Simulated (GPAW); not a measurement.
## MgCr2O4 (Fd-3m): the O K absorption edge

What does one-electron theory with a core hole give for the O K edge of MgCr2O4 (Fd-3m)?

Calculated with GPAW 26.7.0; X-ray absorption from dipole matrix elements to empty bands, plane-wave PAW LDA+U.

## Step 1: The starting structure

The structure is cubic, space group Fd-3m (No. 227). The conventional cell has a = 8.329 Å, b = 8.329 Å, c = 8.329 Å, α = 90.00°, β = 90.00°, γ = 90.00°. Nearest to Cr lie 6 O at 1.99 Å. Mg has 4 O at 1.97 Å nearest. O has 1 Mg at 1.97 Å and 3 Cr at 1.99 Å nearest. Farther neighbours and most contacts between anions are not listed.

## Step 2: Ground state of the crystal

The ground state comes first: it tells whether the system has a gap, which decides how the excited electron is treated.

scf.py reads:

```python
import numpy as np
from ase import Atoms
from ase.parallel import parprint, paropen
from gpaw import GPAW, PW, FermiDirac, Mixer, MixerDif, setup_paths
from gpaw.test import gen
setup_paths.insert(0, '.')
gen('O', name='nch1s', xcname='LDA', corehole=(1, 0, 0), write_xml=True)
from gpaw.mpi import world
world.barrier()

atoms = Atoms('Cr4Mg2O8',
    cell=[[0, 4.1644, 4.1644],
     [4.1644, 0, 4.1644],
     [4.1644, 4.1644, 0]],
    scaled_positions=[[0.125, 0.625, 0.125],
     [0.125, 0.125, 0.625],
     [0.625, 0.125, 0.125],
     [0.125, 0.125, 0.125],
     [0.75, 0.75, 0.75],
     [0.5, 0.5, 0.5],
     [0.886285, 0.886285, 0.341145],
     [0.363715, 0.908855, 0.363715],
     [0.886285, 0.886285, 0.886285],
     [0.908855, 0.363715, 0.363715],
     [0.886285, 0.341145, 0.886285],
     [0.363715, 0.363715, 0.908855],
     [0.341145, 0.886285, 0.886285],
     [0.363715, 0.363715, 0.363715]],
    magmoms=[3.0, -3.0, 3.0, -3.0, 0.0, 0.0, 0.0, 0.0, 0.0, 0.0, 0.0, 0.0, 0.0, 0.0],
    pbc=True)
atoms.calc = calc = GPAW(legacy_gpaw=True, mode=PW(500, force_complex_dtype=True), xc='LDA', setups={'Cr': ':d,3', 6: 'nch1s'},
    kpts={'size': (3, 3, 3), 'gamma': True}, occupations=FermiDirac(0.05),
    charge=0, mixer=MixerDif(0.05, 8, 50), maxiter=150,
    convergence={'density': 0.0001, 'eigenstates': 1e-6}, txt='scf.txt')
energy = atoms.get_potential_energy() + calc.get_reference_energy()
ef = calc.get_fermi_level()
out = dict(energy=energy, fermi=ef, forces=atoms.get_forces().tolist(), magmoms=atoms.get_magnetic_moments().tolist())
parprint(f'all-electron energy {energy:.4f} eV, Fermi level {ef:.4f} eV')
ev = np.array([[calc.get_eigenvalues(k, s) for k in range(len(calc.get_ibz_k_points()))] for s in range(calc.get_number_of_spins())])
out['homo'], out['lumo'], out['counts'] = ev[ev < ef].max(), ev[ev > ef].min(), sorted(set((ev < ef).sum((0, 2)).tolist()))
out['filled'] = (ev[:, 0] < ef).sum(1).tolist()
import json
with paropen('out.json', 'w') as f:
    json.dump(out, f)
```

Run with:

```bash
OMP_NUM_THREADS=1 mpirun -n 4 gpaw python scf.py
```

Numbers of over 12 decimals in the logs are rounded to 6 here.

The program printed:

```text
Input parameters:
  convergence: {density: 0.0001,
                eigenstates: 1e-06}
  kpts: {gamma: True,
         size: (3, 3, 3)}
  maxiter: 150
  mixer: {backend: pulay,
          beta: 0.05,
          method: difference,
          nmaxold: 8,
          weight: 50}
  mode: {ecut: 500.0,
         force_complex_dtype: True,
         name: pw}
  occupations: {fixmagmom: False,
                name: fermi-dirac,
                width: 0.05}
  setups: {6: nch1s,
           Cr: :d,3}

Initialize ...

[... PAW data sets ...]

Reference energy: -141184.458027  # eV

Spin-polarized calculation.
Initial magnetic moment: 0.000000

[... convergence settings ...]
Symmetries present (total): 2
  [... symmetry matrices ...]

27 k-points: 3 x 3 x 3 Monkhorst-Pack grid
10 k-points in the irreducible part of the Brillouin zone
       k-points in crystal coordinates                weights
   0:     0.00000000    0.00000000    0.00000000          1/27
   1:     0.00000000    0.00000000    0.33333333          2/27
   2:     0.33333333   -0.33333333    0.00000000          2/27
   3:     0.33333333   -0.33333333    0.33333333          4/27
   4:     0.33333333    0.00000000   -0.33333333          4/27
   5:     0.33333333    0.00000000    0.00000000          4/27
   6:     0.33333333    0.00000000    0.33333333          4/27
   7:     0.33333333    0.33333333   -0.33333333          2/27
   8:     0.33333333    0.33333333    0.00000000          2/27
   9:     0.33333333    0.33333333    0.33333333          2/27

Wave functions: Plane wave expansion
  Cutoff energy: 500.000 eV
  Number of coefficients (min, max): 3655, 3695
  Pulay-stress correction: 0.000000 eV/Ang^3 (de/decut=0.000000)
  Using FFTW library
  Wavefunction extrapolation:
    Improved wavefunction reuse through dual PAW basis

Occupation numbers: Fermi-Dirac:
  width: 0.0500  # eV

Eigensolver
   Davidson(niter=2)

Densities:
  Coarse grid: 32*32*32 grid
  Fine grid: 64*64*64 grid
  Total Charge: 0.000000

Density mixing:
  Method: difference
  Backend: pulay
  Linear mixing parameter: 0.05
  old densities: 8
  Width of damping distribution: 1.1
  Damping of long wavelength oscillations: 50

[... Hamiltonian set-up ...]
Number of atoms: 14
Number of atomic orbitals: 84
Number of bands in calculation: 60
Number of valence electrons: 92
Bands to converge: occupied

... initialized

Initializing position-dependent things.

Density initialized from atomic densities
Creating initial wave functions:
  60 bands from LCAO basis set

                          O
                   O
                       Mg
                     O
              O          O
                  O
                Mg  O
        Cr
             O
            Cr
             Cr
       Cr

Atomic positions and initial magnetic moments

Positions:
   0 Cr     3.123300    1.041100    3.123300    ( 0.0000,  0.0000,  3.0000)
   1 Cr     3.123300    3.123300    1.041100    ( 0.0000,  0.0000, -3.0000)
   2 Cr     1.041100    3.123300    3.123300    ( 0.0000,  0.0000,  3.0000)
   3 Cr     1.041100    1.041100    1.041100    ( 0.0000,  0.0000, -3.0000)
   4 Mg     6.246600    6.246600    6.246600    ( 0.0000,  0.0000,  0.0000)
   5 Mg     4.164400    4.164400    4.164400    ( 0.0000,  0.0000,  0.0000)
   6 O      5.111509    5.111509    7.381691    ( 0.0000,  0.0000,  0.0000)
[...]
11 O      5.299491    5.299491    3.029309    ( 0.0000,  0.0000,  0.0000)
  12 O      7.381691    5.111509    5.111509    ( 0.0000,  0.0000,  0.0000)
  13 O      3.029309    3.029309    3.029309    ( 0.0000,  0.0000,  0.0000)

Unit cell:
           periodic     x           y           z      points  spacing
  1. axis:    yes    0.000000    4.164400    4.164400    32     0.1503
  2. axis:    yes    4.164400    0.000000    4.164400    32     0.1503
[...]
iter:  13  -117.357852c  -3.49  -3.29    +0.0000
iter:  14  -117.358437c  -3.65  -3.50    +0.0000
iter:  15  -117.358660c  -4.02  -3.27    +0.0000
iter:  16  -117.358562c  -4.10  -3.25    +0.0000
iter:  17  -117.358779c  -4.26  -3.55    +0.0000
iter:  18  -117.358823c  -4.44  -3.37    -0.0000
[...]
iter:  21  -117.358859c  -4.82  -4.07c   +0.0000
iter:  22  -117.358891c  -5.00  -4.04c   +0.0000
[...]
iter:  27  -117.358975c  -5.41  -3.68    +0.0000
iter:  28  -117.358942c  -5.52  -3.61    +0.0000
iter:  29  -117.358930c  -5.51  -3.81    +0.0000
iter:  30  -117.358932c  -5.99  -4.17c   +0.0000
iter:  31  -117.358932c  -6.29c -4.32c   +0.0000

Converged after 31 iterations.

Dipole moment: (-4.598475, -4.598475, -4.598476) |e|*Ang

Total magnetic moment: (0.000000, 0.000000, 0.000000)
Local magnetic moments:
   0 Cr ( 0.000000,  0.000000,  2.799445)
   1 Cr ( 0.000000,  0.000000, -2.799445)
   2 Cr ( 0.000000,  0.000000,  2.799445)
   3 Cr ( 0.000000,  0.000000, -2.799447)
   4 Mg ( 0.000000,  0.000000, -0.000000)
   5 Mg ( 0.000000,  0.000000, -0.000000)
   6 O  ( 0.000000,  0.000000, -0.003043)
   7 O  ( 0.000000,  0.000000,  0.003044)
   8 O  ( 0.000000,  0.000000, -0.003044)
   9 O  ( 0.000000,  0.000000,  0.003044)
  10 O  ( 0.000000,  0.000000,  0.003044)
  11 O  ( 0.000000,  0.000000, -0.003043)
  12 O  ( 0.000000,  0.000000,  0.003044)
  13 O  ( 0.000000,  0.000000, -0.003044)

Energy contributions relative to reference atoms: (reference = -141184.458027)

Kinetic:        +35.200393
Potential:      -50.401211
External:        +0.000000
XC:            -102.722368
Entropy (-ST):   -0.000000
Local:           +0.564254
SIC:             +0.000000
--------------------------
Free energy:   -117.358932
Extrapolated:  -117.358932

Spin contamination: 6.266677 electrons
Showing only first 2 kpts
                      Up                     Down
 Kpt  Band  Eigenvalues  Occupancy  Eigenvalues  Occupancy
  0    44      4.26447    1.00000      4.26445    1.00000
  0    45      4.42643    1.00000      4.42641    1.00000
  0    46      9.05259    0.00000      9.05258    0.00000
  0    47      9.14791    0.00000      9.14791    0.00000

  1    44      4.52048    1.00000      4.65573    1.00000
  1    45      4.68759    1.00000      4.67388    1.00000
  1    46      8.97031    0.00000      8.90659    0.00000
  1    47      9.17989    0.00000      9.13481    0.00000

Fermi level: 6.83640

Gap: 3.486 eV
Transition (v -> c):
  (s=0, k=8, n=45, [0.33, 0.33, 0.00]) -> (s=1, k=8, n=46, [0.33, 0.33, 0.00])
No difference between direct/indirect transitions

Forces in eV/Ang:
  0 Cr   -0.00000    0.00000    0.00000
  1 Cr    0.00000    0.00000   -0.00000
  2 Cr    0.00000   -0.00000    0.00000
  3 Cr   -0.00000   -0.00000    0.00000
  4 Mg   -0.00004   -0.00004   -0.00004
  5 Mg    0.00004    0.00004    0.00004
  6 O     0.01156    0.01156   -0.07063
[...]
11 O    -0.01156   -0.01156    0.07063
 12 O    -0.01151    0.01156    0.07070
 13 O     0.01171    0.01171    0.07085
Scalar-relativistic atomic LDA calculation for O (Oxygen, Z=8)
Core hole in 1s state (1s occupation: 2.0)
300 radial gridpoints.
|------------------------------------------------|
|------------------------------------------------|
[... the atom generator's iteration count ...]

Energy contributions:
-------------------------
Kinetic:      +74.266897
XC:            -7.772280
Potential:   -141.018865
-------------------------
Total:        -74.524248

state      eigenvalue         ekin         rmax
-----------------------------------------------
1s^2.0 :   -18.772897    28.821965        0.130
2s^2.0 :    -0.872866     3.204810        0.874
2p^4.0 :    -0.337925     2.553337        0.813
-----------------------------------------------
(units: Bohr and Hartree)

Generating PAW setup
Kinetic energy of the core from tauc = 57.689706
Cutoffs:
rc(s)=1.300
rc(p)=1.130
rc(d)=1.170
rc(vbar)=1.300
rc(comp)=1.260
rc(nct)=1.300

Kinetic energy of the core states: 57.643930
Charge: 0.0
Core electrons: 2.0
Valence electrons: 6.0
Pseudo-core charge: 0.000776
Shape function alpha=6.299
Pseudo-electron charge 5.666261
state    eigenvalue         norm
--------------------------------
2s(2) :    -0.872866     1.079797
*s    :     0.127134
2p(4) :    -0.337925     0.876472
*p    :     0.662075
*d    :     0.000000
--------------------------------

Diagonalizing with gridspacing h=0.050

state   all-electron     PAW
-------------------------------
2s:      -0.872866    -0.873954
2p:      -0.337925    -0.341740
*d:                    0.050276
*f:                    0.077289
-------------------------------
all-electron energy -141301.8170 eV, Fermi level 6.8364 eV
```

Wall time 50 s (4 MPI ranks of Intel Xeon Platinum 8488C (Sapphire Rapids), shared host); peak memory 0.32 GiB.

The mesh shows a gap of 3.49 eV, so the hole is first treated in a charged cell, without the excited electron.

Site moments (μB): 2.80, -2.80, 2.80, -2.80, 0.00, 0.00, 0.00, 0.00, 0.00, 0.00, 0.00, 0.00, 0.00, 0.00.

## Step 3: Cell without a hole, the energy reference

The photon energy needs a difference of total energies, so the cell and mesh of the coming hole run are first run without a hole.

scf.py, as its differences from that of step 2:

```diff
@@ -31,3 +31,3 @@
 atoms.calc = calc = GPAW(legacy_gpaw=True, mode=PW(500, force_complex_dtype=True), xc='LDA', setups={'Cr': ':d,3', 6: 'nch1s'},
-    kpts={'size': (3, 3, 3), 'gamma': True}, occupations=FermiDirac(0.05),
+    kpts={'size': (3, 3, 3), 'gamma': True}, occupations=FermiDirac(0.02),
     charge=0, mixer=MixerDif(0.05, 8, 50), maxiter=150,
```

The program printed:

```text
Input parameters:
  convergence: {density: 0.0001,
                eigenstates: 1e-06}
  kpts: {gamma: True,
         size: (3, 3, 3)}
  maxiter: 150
  mixer: {backend: pulay,
          beta: 0.05,
          method: difference,
          nmaxold: 8,
          weight: 50}
  mode: {ecut: 500.0,
         force_complex_dtype: True,
         name: pw}
  occupations: {fixmagmom: False,
                name: fermi-dirac,
[...]
2s(2) :    -0.872866     1.079797
*s    :     0.127134
2p(4) :    -0.337925     0.876472
*p    :     0.662075
*d    :     0.000000
--------------------------------

Diagonalizing with gridspacing h=0.050

state   all-electron     PAW
-------------------------------
2s:      -0.872866    -0.873954
2p:      -0.337925    -0.341740
*d:                    0.050276
*f:                    0.077289
-------------------------------
all-electron energy -141301.8170 eV, Fermi level 6.1669 eV
[key lines of the parts left out:]
Converged after 31 iterations.
Dipole moment: (-4.598475, -4.598475, -4.598475) |e|*Ang
Free energy:   -117.358932
Fermi level: 6.16688
```

Elapsed: 53 s, on 4 MPI ranks; peak memory 0.32 GiB; 3.5 min of CPU time.

Reference energy: -141301.817 eV with the cores included.

(Continued in part 2 of 2.)

[Banner, clock and machine lines of the logs are left out without a mark of their own.]

[Logs are printed without paths, hosts, clocks, repeated set-up lines and the standing remarks that a program may print on its own settings, such as how far it seeks lower states.]

[Hosts, paths, dates, database ids (printed as entryN), source tags and the programs' standing remarks are cut or masked in the printed files.]

[Lists of maxima count a maximum above −3 eV only where it reaches 4 % of the highest in the window and stands out from its surroundings by 2 % of it (1.5 % where it reaches 55 %); shoulders and weaker maxima are passed over, and of the rest the first, up to two pre-edge ones and the few strongest are named.]
